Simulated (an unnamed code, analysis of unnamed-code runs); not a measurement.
## Does V_As go to the (001) surface of Li3As?

Question: does neutral V_As prefer the (001) surface of Li3As or the inside, and by how much? The same defect is put at one site in each of several layers from the top towards the middle of one slab. Model: a cell of 64 host atoms with 1 As taken out.

Method: plane-wave PAW DFT, PBE and LDA; a slab with vacuum, neutral defects, in the unnamed code.

## (1) The starting structure

The cell holds 63 atoms: 48 Li and 15 As. Cell: a = 8.683 Å, b = 8.683 Å, c = 27.000 Å, α = 90.0°, β = 90.0°, γ = 120.0°. It derives from Li3As (space group P6_3/mmc), repeated 2×2×1. Vacuum lies along c. Nearest the centre at fractional (0.166, 0.333, 0.718): Li55 at 2.51 Å, Li23 at 2.51 Å, Li8 at 2.51 Å, Li11 at 2.65 Å, Li27 at 2.73 Å, Li12 at 2.74 Å, Li43 at 2.74 Å, Li40 at 2.86 Å.

Structure file:

```xyz
63
Lattice="8.6829 0.0000 0.0000 -4.3415 7.5197 0.0000 0.0000 0.0000 27.0000" Properties=species:S:1:pos:R:3
Li   -0.0021    0.0033    7.7128
Li   -0.0021    0.0081   11.5400
Li    2.1712    1.2633   10.2495
Li    0.0011    2.5116    6.4971
Li   -0.0080    2.5040    8.9795
Li    2.1665    1.2602   12.8303
Li   -0.0060    0.0065   15.4514
Li   -0.0040   -0.0010   19.2706
Li    2.1667    1.2466   18.0153
Li   -0.0002    2.5147   14.1637
Li   -0.0068    2.5134   16.7458
Li    2.1675    1.2550   20.5016
As    2.1691    1.2558    7.6002
As   -0.0025    2.5146   11.5579
As    2.1652    1.2594   15.4362
Li   -2.1736    3.7634    7.7238
Li   -2.1725    3.7680   11.5456
Li   -0.0008    5.0218   10.2456
Li   -2.1636    6.2714    6.4949
Li   -2.1813    6.2720    8.9803
Li   -0.0020    5.0235   12.8271
Li   -2.1754    3.7650   15.4475
Li   -2.1734    3.7577   19.2645
Li   -0.0047    5.0198   18.0137
Li   -2.1755    6.2735   14.1646
Li   -2.1725    6.2694   16.7441
Li    0.0010    5.0082   20.4981
As   -0.0025    5.0155    7.5980
As   -2.1731    6.2743   11.5591
As   -0.0038    5.0185   15.4343
As   -2.1747    6.2644   19.3945
Li    4.3397    0.0019    7.7431
Li    4.3390    0.0077   11.5447
Li    6.5085    1.2579   10.2507
Li    4.3342    2.5061    6.4955
Li    4.3426    2.5159    8.9799
Li    6.5106    1.2588   12.8320
Li    4.3354    0.0063   15.4462
Li    4.3381   -0.0027   19.2741
Li    6.5087    1.2530   18.0163
Li    4.3339    2.5155   14.1638
Li    4.3367    2.5098   16.7465
Li    6.5113    1.2525   20.5010
As    6.5094    1.2560    7.6013
As    4.3394    2.5139   11.5581
As    6.5064    1.2587   15.4371
As    4.3388    2.5039   19.3964
Li    2.1677    3.7620    7.7356
Li    2.1685    3.7673   11.5478
Li    4.3406    5.0160   10.2529
Li    2.1604    6.2647    6.4954
Li    2.1812    6.2724    8.9799
Li    4.3382    5.0220   12.8326
Li    2.1672    3.7655   15.4544
Li    2.1689    3.7570   19.2589
Li    4.3405    5.0188   18.0164
Li    2.1652    6.2698   14.1647
Li    2.1623    6.2707   16.7456
Li    4.3356    5.0060   20.5020
As    4.3388    5.0168    7.6024
As    2.1684    6.2733   11.5589
As    4.3373    5.0192   15.4375
As    2.1680    6.2642   19.3946
```

The cell's shortest repeat is 8.7 Å.

## (2) The clean slab

The slab is cut stoichiometric, symmetric and without a dipole, at the in-plane lattice of the database's bulk structure, and all its atoms relax. Miller indices refer to pymatgen's conventional standard cell, whose axes can be ordered otherwise than in the space-group symbol.

The input, slab/input.yaml:

```yaml
crystal:
  lattice:
    - [4.341471, 0.0, 0.0]
    - [-2.170736, 3.759825, 0.0]
    - [0.0, 0.0, 27.0]
  atoms:
    - { symbol: Li, position: [0.0, 0.0, 0.2848442] }
    - { symbol: Li, position: [0.0, 0.0, 0.4282814] }
    - { symbol: Li, position: [0.6666667, 0.3333333, 0.3810088] }
    - { symbol: Li, position: [0.3333333, 0.6666667, 0.2375716] }
    - { symbol: Li, position: [0.3333333, 0.6666667, 0.3321168] }
    - { symbol: Li, position: [0.6666667, 0.3333333, 0.475554] }
    - { symbol: Li, position: [0.0, 0.0, 0.5717186] }
    - { symbol: Li, position: [0.0, 0.0, 0.7151558] }
    - { symbol: Li, position: [0.6666667, 0.3333333, 0.6678832] }
    - { symbol: Li, position: [0.3333333, 0.6666667, 0.524446] }
    - { symbol: Li, position: [0.3333333, 0.6666667, 0.6189912] }
    - { symbol: Li, position: [0.6666667, 0.3333333, 0.7624284] }
    - { symbol: As, position: [0.6666667, 0.3333333, 0.2848442] }
    - { symbol: As, position: [0.3333333, 0.6666667, 0.4282814] }
    - { symbol: As, position: [0.6666667, 0.3333333, 0.5717186] }
    - { symbol: As, position: [0.3333333, 0.6666667, 0.7151558] }
basis:
  ecutwfc: 420
  xc_grid: 2
hamiltonian:
  xc: pbe
kpoints:
  mp_grid: { grid: [4, 4, 1] }
scf:
  occupations: { method: fermi_dirac, width: 0.01 }
  max_iter: 80
relax:
  f_tol: 0.01
  max_steps: 100
  random_displacement: { amplitude: 0.03, seed: 560 }
output:
  forces: true
  eigenvalues: true
```

On the command line:

```bash
$ dft run input.yaml --threads 4 --pin off --max-ram 18841MiB --backend cpu --events-out ev --progress --plain --runs-dir out
```

Numbers of over 12 decimals in the logs are rounded to 6 here.

Log:

```text
[... repeated set-up lines and file paths are left out, and long positions are rounded to six places ...]
The last accepted step is kept in <dir> (removed where the run ends without a failure and the disk answers)
Engine: dft, aarch64-unknown-linux-gnu
Pseudopotentials: kind: paw
Pseudopotential: Li, paw, valence charge 3, recommended cutoff 420 eV (normal), Li.paw
Pseudopotential: As, paw, valence charge 15, recommended cutoff 420 eV (normal), As.paw
Functional definition: PBE
  parameter kappa = 0.804
  parameter beta = 0.066725
  exchange = pbe_x(kappa = kappa, mu = beta*pi^2/3)
  correlation = pbe_c(beta = beta)
Crystal: 16 atoms, lattice volume = 440.726 Å³
Basis set: ecut = 420 eV, 8617 PW (Γ), exchange–correlation on 60×60×384 points (8 copies of the dense FFT grid, shifted against one another)
Bands: 64, of which v1, the nominal top of the filled ones, is band 48 counted from 1 (47 counted from 0)
Symmetry: 1 space group operations
k-points: 10 of 16 (time reversal used)
Non-local potential: Li, projectors of the file, l = 0: 3, l = 1: 2, l = 2: 1
Non-local potential: As, projectors of the file, l = 0: 2, l = 1: 2, l = 2: 3, l = 3: 1
PAW form: soft (Blöchl's): semilocal exchange-correlation on the pseudo side does not see the compensation charge
PAW one-centre angular grid: Li, 110 points (default); XC on 64 Gauss nodes
PAW one-centre angular grid: As, 590 points (default); XC on 64 Gauss nodes
Initial density: superposition of atomic densities (neutral atoms: chi_scale 0, normalization atom), corrected by the library's trained network
Initial wavefunctions: pseudopotential atomic-orbital guess
Functional: x = pbe(κ = 0.804, μ = 0.219515), c = pbe(β = 0.066725)
SCF iter   1: F=—  HF=-21891.303417 eV  |F-HF|=—  |Δ(HF+E_count)|=         —  Δρ=1.00e-3  dr2=1.25e-2  ethr=1.77e-3  ⟨swp⟩=7.4  Hψ=2741  notcnv=0  defer=39
preconditioner: auto → Resta (q_TF=auto, 2.116 Å⁻¹)  ε∞=2.7  [insulator: Δε(μ)=1.146 eV  Ē_g=7.579 eV  σ=0.010 eV  W_gap=1.00  n_scr=84 (ndim 8)  ℏωp=10.0 eV  f_vac=0.402  D(μ)=0.00/eV (n_scr^D=0)  ε∞_Penn≈2.7  vacuum switching on, ρ_ref=4.2e-3 e/Å³]
SCF iter   2: F=—  HF=-21891.302258 eV  |F-HF|=—  |Δ(HF+E_count)|=   1.16e-3  Δρ=5.43e-4  dr2=2.89e-3  ethr=1.30e-5  ⟨swp⟩=3.1  Hψ=934  notcnv=0  defer=110
SCF iter   3: F=—  HF=-21891.303113 eV  |F-HF|=—  |Δ(HF+E_count)|=   8.55e-4  Δρ=2.13e-4  dr2=9.18e-4  ethr=3.01e-6  ⟨swp⟩=2.7  Hψ=746  notcnv=0  defer=110
SCF iter   4: F=—  HF=-21891.303173 eV  |F-HF|=—  |Δ(HF+E_count)|=   6.01e-5  Δρ=6.70e-5  dr2=8.08e-5  ethr=9.56e-7  ⟨swp⟩=2.4  Hψ=710  notcnv=0  defer=110
SCF iter   5: F=—  HF=-21891.303186 eV  |F-HF|=—  |Δ(HF+E_count)|=   1.31e-5  Δρ=3.04e-5  dr2=2.33e-5  ethr=8.42e-8  ⟨swp⟩=2.0  Hψ=712  notcnv=0  defer=110
[...]
SCF converged after 5 iterations
Free energy (F): -21891.363112 eV
Harris-Foulkes:  -21891.363112 eV  (|F-HF|=1.42e-8)
Internal energy: -21891.363112 eV  (E = F + TS)
E sigma→0 (E₀):  -21891.363112 eV
Fermi energy:    2.011883 eV
--- Per-component energies (eV) ---
  E_band       = -2447.182215
  E_kinetic    = 680.901921
  E_local      = -53056.716738  (includes V_loc(G=0)·N_el)
  E_nonlocal   = -3079.062816
  E_hartree    = 26362.264887
  E_xc         = -448.618606
  E_vxc        = -487.288126  (∫ρ·V_xc dr)
  E_paw        = -7596.213736  (= ΣΔE_a)
  E_vpaw       = 770.455581  (= ΣTr[D̂ρ^β])
  E_aug_tail   = 0.000209  (compensation charges beyond the density's cutoff)
  E_ewald      = 15246.081768
  E_smearing   = -0.000000  (= −TS)
  E_closure    = 0.000000  (closes the sum)
  Σ components = -21891.363112   (vs F -21891.363112, Δ=0.00e0)
--- Forces (eV/Å), atoms counted from 1 ---
  atom   1  Li    -0.00003154    -0.00024293    -0.00089347
  atom   2  Li    -0.00002734     0.00002941    -0.00022424
  atom   3  Li     0.00004644    -0.00005009    -0.00034870
  atom   4  Li     0.00002346    -0.00009969     0.00053978
  atom   5  Li    -0.00001787    -0.00030468    -0.00059035
  atom   6  Li     0.00004260    -0.00032699    -0.00001697
  atom   7  Li    -0.00003211     0.00002933     0.00022813
  atom   8  Li    -0.00002983     0.00012156     0.00096976
[...]
atom  13  As    -0.00002752     0.00026197     0.00139455
  atom  14  As    -0.00006370     0.00017240     0.00115694
  atom  15  As    -0.00001714    -0.00007043    -0.00042119
  atom  16  As     0.00013670    -0.00027470    -0.00156895
  max |Σ_I F_I| component: 8.12e-5 eV/Å
--- Band table (eV; the first three rows and the last of 10) ---
  k-point 0: bands = ["-45.1444", "-45.1441", "-44.4791", "-44.4754", [... 56 left out ...] "5.1496", "5.3326", "5.3468", "5.3468"]
  k-point 1: bands = ["-45.1442", "-45.1440", "-44.4759", "-44.4728", [... 56 left out ...] "6.4070", "6.5521", "6.8484", "6.8628"]
  [... further k-points left out ...]
--- Relaxed structure (5 steps of the walk, 5 accepted, 0 SCFs on fresh bases) ---
  F+E_penalty+E_count = -21891.36311163 eV   max|allowed force component| = 1.574e-3 eV/Å
  atoms:
    - { symbol: Li, position: [-5.915781524201843e-5, 0.001209, 0.286062] }
    - { symbol: Li, position: [-0.000152, 0.001049, 0.427518] }
    - { symbol: Li, position: [0.666552, 0.334456, 0.379523] }
    - { symbol: Li, position: [0.333274, 0.667884, 0.240391] }
    - { symbol: Li, position: [0.333261, 0.667857, 0.332441] }
    - { symbol: Li, position: [0.666486, 0.334352, 0.475195] }
    - { symbol: Li, position: [-0.000265, 0.000878, 0.572303] }
    - { symbol: Li, position: [-0.000335, 0.000829, 0.713766] }
    - { symbol: Li, position: [0.666345, 0.334133, 0.667387] }
    - { symbol: Li, position: [0.333090, 0.667568, 0.524630] }
    - { symbol: Li, position: [0.333027, 0.667506, 0.620301] }
    - { symbol: Li, position: [0.666324, 0.334172, 0.759439] }
    - { symbol: As, position: [0.666596, 0.334520, 0.281315] }
    - { symbol: As, position: [0.333179, 0.667709, 0.428007] }
    - { symbol: As, position: [0.666405, 0.334219, 0.571814] }
    - { symbol: As, position: [0.333001, 0.667512, 0.718514] }
```

It took 36 s on 4 threads of Arm Neoverse V1, shared host; peak memory 0.98 GiB; 2.3 min of CPU time.

The steps of the relaxation:

| step | energy less that of the first step (eV) | largest force component (eV/Å) |
| --- | --- | --- |
| 1 | 0.0000 | 0.3377 |
| 2 | -0.0120 | 0.3170 |
| 3 | -0.0598 | 0.0116 |
| 4 | -0.0598 | 0.0117 |
| 5 | -0.0599 | 0.0016 |

The atoms that moved most (Å, from the sites as typed, ahead of the random displacement, the mean shift of all atoms taken out):

| atom | dx | dy | dz | length |
| --- | --- | --- | --- | --- |
| As16 | 0.000 | -0.001 | 0.093 | 0.093 |
| As13 | 0.000 | 0.001 | -0.093 | 0.093 |
| Li4 | 0.000 | 0.001 | 0.078 | 0.078 |
| Li12 | 0.000 | -0.001 | -0.078 | 0.078 |
| Li3 | 0.000 | 0.000 | -0.038 | 0.038 |
| Li11 | 0.000 | -0.001 | 0.038 | 0.038 |
| Li1 | 0.000 | 0.001 | 0.035 | 0.035 |
| Li8 | 0.000 | -0.001 | -0.035 | 0.035 |

Final coordinates:

```xyz
16
Lattice="4.3415 0.0000 0.0000 -2.1707 3.7598 0.0000 0.0000 0.0000 27.0000" Properties=species:S:1:pos:R:3
Li   -0.0029    0.0045    7.7237
Li   -0.0029    0.0039   11.5430
Li    2.1678    1.2575   10.2471
Li   -0.0029    2.5111    6.4905
Li   -0.0029    2.5110    8.9759
Li    2.1677    1.2571   12.8303
Li   -0.0031    0.0033   15.4522
Li   -0.0033    0.0031   19.2717
Li    2.1676    1.2563   18.0194
Li   -0.0030    2.5099   14.1650
Li   -0.0031    2.5097   16.7481
Li    2.1674    1.2564   20.5049
As    2.1679    1.2577    7.5955
As   -0.0029    2.5105   11.5562
As    2.1677    1.2566   15.4390
As   -0.0033    2.5097   19.3999
```

With the common shift taken out, atoms move by up to 0.09 Å from the bulk-cut sites, and by up to 0.09 Å along the normal.

On a dense mesh the slab's energy differs by 5 meV an atom, so the sampling is kept; the layers are compared at one sampling, where most of this error should cancel, which was not tested.

## (3) Does the supercell reconstruct?

The clean supercell is relaxed from displaced atoms, since a reconstruction that only the larger cell allows would otherwise be counted to the defect.

The input, pristine.relax/input.yaml:

```yaml
crystal:
  lattice:
    - [8.682942, 0.0, 0.0]
    - [-4.341472, 7.51965, 0.0]
    - [0.0, 0.0, 27.0]
  atoms:
    - { symbol: Li, position: [-2.958e-05, 0.00060448, 0.28606176] }
    - { symbol: Li, position: [-7.579e-05, 0.00052429, 0.4275178] }
    - { symbol: Li, position: [0.33327619, 0.16722801, 0.37952312] }
    - { symbol: Li, position: [0.16663723, 0.33394172, 0.24039067] }
[... 54 atom lines left out ...]
    - { symbol: Li, position: [0.66651375, 0.83375285, 0.62030095] }
    - { symbol: Li, position: [0.83316195, 0.66708613, 0.75943922] }
    - { symbol: As, position: [0.83329794, 0.66726008, 0.28131529] }
    - { symbol: As, position: [0.66658957, 0.83385423, 0.4280066] }
    - { symbol: As, position: [0.8332023, 0.66710934, 0.57181375] }
    - { symbol: As, position: [0.66650061, 0.83375609, 0.71851359] }
basis:
  ecutwfc: 420
  xc_grid: 2
hamiltonian:
  xc: pbe
kpoints:
  mp_grid: { grid: [2, 2, 1] }
scf:
  occupations: { method: fermi_dirac, width: 0.01 }
  max_iter: 80
output:
  forces: true
relax:
  f_tol: 0.015
  max_steps: 80
  random_displacement: { amplitude: 0.05, seed: 569 }
```

Log:

```text
[...]
Crystal: 64 atoms, lattice volume = 1762.902 Å³
Basis set: ecut = 420 eV, 34501 PW (Γ), exchange–correlation on 120×120×384 points (8 copies of the dense FFT grid, shifted against one another)
Bands: 256, of which v1, the nominal top of the filled ones, is band 192 counted from 1 (191 counted from 0)
Symmetry: 1 space group operations
k-points: 4
[...]
SCF iter   1: F=—  HF=-87565.203519 eV  |F-HF|=—  |Δ(HF+E_count)|=         —  Δρ=1.00e-3  dr2=5.59e-2  ethr=1.77e-3  ⟨swp⟩=6.8  Hψ=4034  notcnv=0  defer=155
[...]
SCF iter   6: F=-87565.195315 eV  HF=-87565.195311 eV  |F-HF|=3.56e-6  |Δ(HF+E_count)|=   2.90e-5  Δρ=9.96e-6  dr2=3.84e-6  ethr=1.46e-9  ⟨swp⟩=3.0  Hψ=3055  notcnv=0
SCF 1 converged in 6 iterations: F = -87565.195315 eV  dr2 = 3.84e-6
[...]
- { symbol: Li, position: [-0.000178, 0.000854, 0.572518] }
    - { symbol: Li, position: [-0.000443, -0.000140, 0.713970] }
[...]
- { symbol: As, position: [0.333398, 0.166992, 0.281734] }
    - { symbol: As, position: [0.167000, 0.334389, 0.428314] }
    - { symbol: As, position: [0.333188, 0.167466, 0.571953] }
    - { symbol: As, position: [0.166433, 0.333203, 0.718584] }
[...]
- { symbol: As, position: [0.333290, 0.666977, 0.281650] }
    - { symbol: As, position: [0.167007, 0.834380, 0.428357] }
    - { symbol: As, position: [0.333335, 0.667367, 0.571884] }
    - { symbol: As, position: [0.166162, 0.833063, 0.718558] }
[...]
- { symbol: Li, position: [0.833686, 0.667407, 0.667519] }
    - { symbol: Li, position: [0.666335, 0.833773, 0.524863] }
    - { symbol: Li, position: [0.666071, 0.833902, 0.620450] }
    - { symbol: Li, position: [0.832265, 0.665706, 0.759577] }
    - { symbol: As, position: [0.833357, 0.667148, 0.281813] }
    - { symbol: As, position: [0.666946, 0.834245, 0.428350] }
    - { symbol: As, position: [0.833343, 0.667465, 0.572004] }
    - { symbol: As, position: [0.666295, 0.833037, 0.718563] }
[key lines of the parts left out:]
SCF converged after 3 iterations
Free energy (F): -87565.451761 eV
Fermi energy:    2.012318 eV
```

Elapsed: 1.9 min, on 4 threads; peak memory 8.1 GiB; 7.2 min of CPU time.

Atoms end at most 0.02 Å from the small cell's positions, so the small cell's structure is at least a local minimum.

(Continued in part 2 of 3.)

[Logs are printed without paths, hosts, clocks, repeated set-up lines and the standing remarks that a program may print on its own settings, such as how far it seeks lower states.]

[Hosts, paths, dates, database ids (printed as entryN), source tags and the programs' standing remarks are cut or masked in the printed files.]

[Maps of the electrostatic potential energy from the unnamed code leave out the sawtooth potential of an applied field or a dipole correction, so their vacuum need not be flat.]
